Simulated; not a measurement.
G0W0 rungs for BiTeI (P3m1).

It takes space group P3m1 (No. 156, trigonal). The conventional cell has a = 4.339 Å, b = 4.339 Å, c = 6.854 Å, α = 90.00°, β = 90.00°, γ = 120.00°. Nearest to Bi lie 3 Te at 3.02 Å and 3 I at 3.25 Å. Nearest to Te lie 3 Bi at 3.02 Å. Nearest to I lie 3 Bi at 3.25 Å. Farther neighbours and most contacts between anions are not listed.

```xyz
3
Lattice="4.3391 0.0000 0.0000 -2.1696 3.7578 0.0000 0.0000 0.0000 6.8540" Properties=species:S:1:pos:R:3 pbc="T T T"
Bi    0.0000    0.0000    6.3128
Te    2.1695    1.2526    4.6261
I     0.0000    2.5052    1.5306
```

Geometry: measured lattice cell, ions relaxed with LDA; the structure entry is the Materials Project's. The runs that relaxed it are not among those shown. Spin-orbit coupling is left out unless a run names it.

Runs so far (start LDA, PAW set soft_1 files, 6×6×2 mesh). Times are wall times on 1 × NVIDIA H100 80GB HBM3 (shared by 6 runs) with 3 threads of AMD EPYC 7R13 (Zen 3), shared host, good to a factor of about two.

| bands summed | cutoff (eV) | gap on the mesh (eV) | time |
| --- | --- | --- | --- |
| 141 | 60 | 1.526 | 13 s |
| 357 | 120 | 1.568 | 30 s |

What should the next rung give, with 741 bands and screening to 200 eV, and where is the limit?

The error falls about as one over the bands when the cutoff rises with them. A line through the two highest rungs given predicts 1.583 eV; the run gave 1.600 eV, a miss of 0.018 eV, so the law fails here: the steps don't follow it yet. The two highest rungs put the limit near 1.630 eV, the pair below near 1.596 eV; neither can be trusted until a further rung is run.

Gaps are over the mesh's points; an edge off the mesh would be missed. Limits: not at the basis limit; no spin-orbit coupling; coarse k mesh.

[Paths, hosts, dates, memory and timing lines, banners, echoed tables and standing remarks are left out of the program output.]

[Logs are printed without paths, hosts, clocks, repeated set-up lines and the standing remarks that a program may print on its own settings, such as how far it seeks lower states.]

[Runs of the session that timed out or met a known fault of the program may be left out.]

[Cells called generated may have been cut or substituted from an entry of the Crystallography Open Database or the Materials Project.]

[Hosts, paths, dates, database ids (printed as entryN), source tags and the programs' standing remarks are cut or masked in the printed files.]
